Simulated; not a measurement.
# GaP: what the settings do to the optical spectrum, part 2 of 2

How far do the settings move the optical read-outs of GaP?

DFT, PBE, plane-wave PAW, default files, scalar-relativistic, independent-particle optical response without local fields.

So far. Step 6 (Scissors of 1.6 eV): ε∞ goes from 10.9 to 8.26, the least direct gap goes from 1.83 to 3.43 eV, the onset goes from 1.91 to 3.44 eV and the main peak goes from 4.48 to 6.08 eV, at about the same cost.

## 7. Scissors of 2 eV

input.yaml reads:

```yaml
crystal:
  lattice:
    - [0.0, 2.72525, 2.72525]
    - [2.72525, 0.0, 2.72525]
    - [2.72525, 2.72525, 0.0]
  atoms:
    - { symbol: Ga, position: [0.0, 0.0, 0.0] }
    - { symbol: P, position: [0.75, 0.75, 0.75] }
kpoints:
  mp_grid: { grid: [8, 8, 8] }
scf:
  occupations: { method: fixed }
hamiltonian:
  xc: pbe
  pseudopotentials: { kind: paw }
output:
  optics:
    e_range: [0, 14]
    de: 0.05
    sigma: 0.1
    scissors: 2.0
    nscf_kmesh: { grid: [8, 8, 8] }
    bands: { spectra_wanted_up_to: 14 }
```

Run with:

```console
$ dft run input.yaml --threads 4 --pin off --max-ram 8192MiB --backend cpu --events-out ev --progress --plain --runs-dir out
```

Numbers of over 12 decimals in the logs are rounded to 6 here.

The program printed:

```text
[...]
Crystal: 2 atoms, lattice volume = 40.481 Å³
Basis set: ecut = 420 eV, 749 PW (Γ)
Bands: 13, of which v1, the nominal top of the filled ones, is band 9 counted from 1 (8 counted from 0)
[...]
k-points: 29 of 512 (time reversal used)
[...]
SCF 1 converged in 9 iterations: F = -4539.547886 eV  dr2 = 7.17e-12
[...]
SCF converged after 9 iterations
Free energy (F): -4539.547886 eV
[...]
Fermi energy:    7.085932 eV
[...]
(head of the table of spectra)
# eps_inf(xx yy zz) = 7.813032 7.813032 7.813032
# eps_inf_bands = all
# eps_inf_summed_bands(xx yy zz) = 7.755399 7.755399 7.755399
# eps_inf_completed(xx yy zz) = 7.813032 7.813032 7.813032
# k_sum = mesh_cells
# eps2_relative_error = 0.0042
# eps_inf_relative_error = 0.0039
# f_sum_n_eff(xx yy zz) = 8.159784 8.159784 8.159784 of n_electrons = 18.000000
# f_sum_n_eff_momentum_only(xx yy zz) = 8.615368 8.615368 8.615368
# n_bands = 22
# n_bands_set_by = photon_energy
# valid_up_to_ev = 20.937090
# evaluated_top_ev = 41.250000
# all_electron_strengths = true
# band_completion = completed
# lanczos_steps = 6
# wanted_up_to_ev = 14.000000
# change_inside_cells = 0.0000 (estimated)
```

Elapsed: 3.2 s, on 4 threads of Intel Xeon at 2.60GHz (Ice Lake), shared host; peak memory 0.55 GiB.

This step gave:

```
electronic dielectric constant ε∞, mean over x, y and z (by symmetry where fewer were run) : 7.813
absorption onset, first axis (α over 10⁴ cm⁻¹, or the direct gap if that lies higher)      : 3.831 eV
main peak of Im epsilon, first axis                                                        : 6.480 eV
least direct gap on the mesh                                                               : 3.828 eV
spectra valid up to                                                                        : 20.94 eV
```

The Im ε has structure finer than the step of the table below, so its rows give means over 0.5 eV, whole bins alone (the curve runs from 0 to 14 eV). Peaks (eV: height): base run 4.50: 41.8; scissors of 2 eV 6.50: 41.8.

The runs together. Im ε against photon energy; means over each step:

```
photon energy (eV)  base run  scissors of 2 eV
               1.5   0.00264                 0
               2.0     0.592                 0
               2.5      2.30                 0
               3.0      12.5                 0
               3.5      11.3           0.00263
               4.0      17.6             0.591
               4.5      31.2              2.30
               5.0      14.8              12.5
               5.5      12.1              11.3
               6.0      10.6              17.6
               6.5      6.57              31.2
               7.0      4.61              14.8
               7.5      3.37              12.1
               8.0      2.63              10.6
               8.5      2.55              6.57
               9.0      2.16              4.61
               9.5      1.63              3.37
              10.0      1.47              2.63
              10.5      1.11              2.55
              11.0     0.901              2.16
              11.5     0.726              1.63
              12.0     0.597              1.47
              12.5     0.540              1.11
              13.0     0.428             0.901
              13.5     0.361             0.726
```

ε∞ goes from 10.9 to 7.81, the least direct gap goes from 1.83 to 3.83 eV, the onset goes from 1.91 to 3.83 eV and the main peak goes from 4.48 to 6.48 eV, at about the same cost.

## 8. Cost and result

Times are for 4 threads of Intel Xeon at 2.60GHz (Ice Lake), shared host. The runs compared:

```
no.                 run  least direct gap on the mesh (eV)  absorption onset, first axis (α over 10⁴ cm⁻¹, or the direct gap if that lies higher) (eV)  electronic dielectric constant ε∞, mean over x, y and z (by symmetry where fewer were run)  main peak of Im epsilon, first axis (eV)   time  memory (GiB)
  1            spectrum                              1.828                                                                                       1.906                                                                                       10.89                                     4.480  3.3 s          0.57
  2  scissors of 0.4 eV                              2.228                                                                                       2.281                                                                                       10.05                                     4.880  3.2 s          0.55
  3  scissors of 0.8 eV                              2.628                                                                                       2.664                                                                                       9.355                                     5.280  3.3 s          0.55
  4  scissors of 1.2 eV                              3.028                                                                                       3.051                                                                                       8.764                                     5.680  3.3 s          0.55
  5  scissors of 1.6 eV                              3.428                                                                                       3.440                                                                                       8.256                                     6.080  3.1 s          0.55
  6    scissors of 2 eV                              3.828                                                                                       3.831                                                                                       7.813                                     6.480  3.2 s          0.55
```

## 9. Summary of results

| Quantity | Value |
| --- | --- |
| electronic dielectric constant ε∞, mean over x, y and z (by symmetry where fewer were run) (independent particles) | 10.9 |
| absorption onset, first axis (α over 10⁴ cm⁻¹, or the direct gap if that lies higher) | 1.91 eV |
| main peak of Im epsilon, first axis | 4.48 eV |
| photocurrent from vertical transitions in a film 500 nm thick on a perfect mirror (two passes), AM1.5G, no front reflection, all carriers collected | 16.7 mA/cm² |

ε∞ moves most in “scissors of 2 eV” (-28 %), “scissors of 1.6 eV” (-24 %) and “scissors of 1.2 eV” (-20 %). The absorption coefficient passes 10⁴ cm⁻¹ at 1.91 eV, inside the visible range. Across the runs of step 8 the least direct gap on the mesh runs from 1.83 eV (spectrum) to 3.83 eV (scissors of 2 eV). Excitons and phonon-assisted transitions are missing, and so are local fields; PBE gaps are as a rule too small, which pulls the onset down and ε∞ up. In the base run ε includes the program's bounded estimate of what the bands above those summed add.

[Logs are printed without paths, hosts, clocks, repeated set-up lines and the standing remarks that a program may print on its own settings, such as how far it seeks lower states.]

[Hosts, paths, dates, database ids (printed as entryN), source tags and the programs' standing remarks are cut or masked in the printed files.]
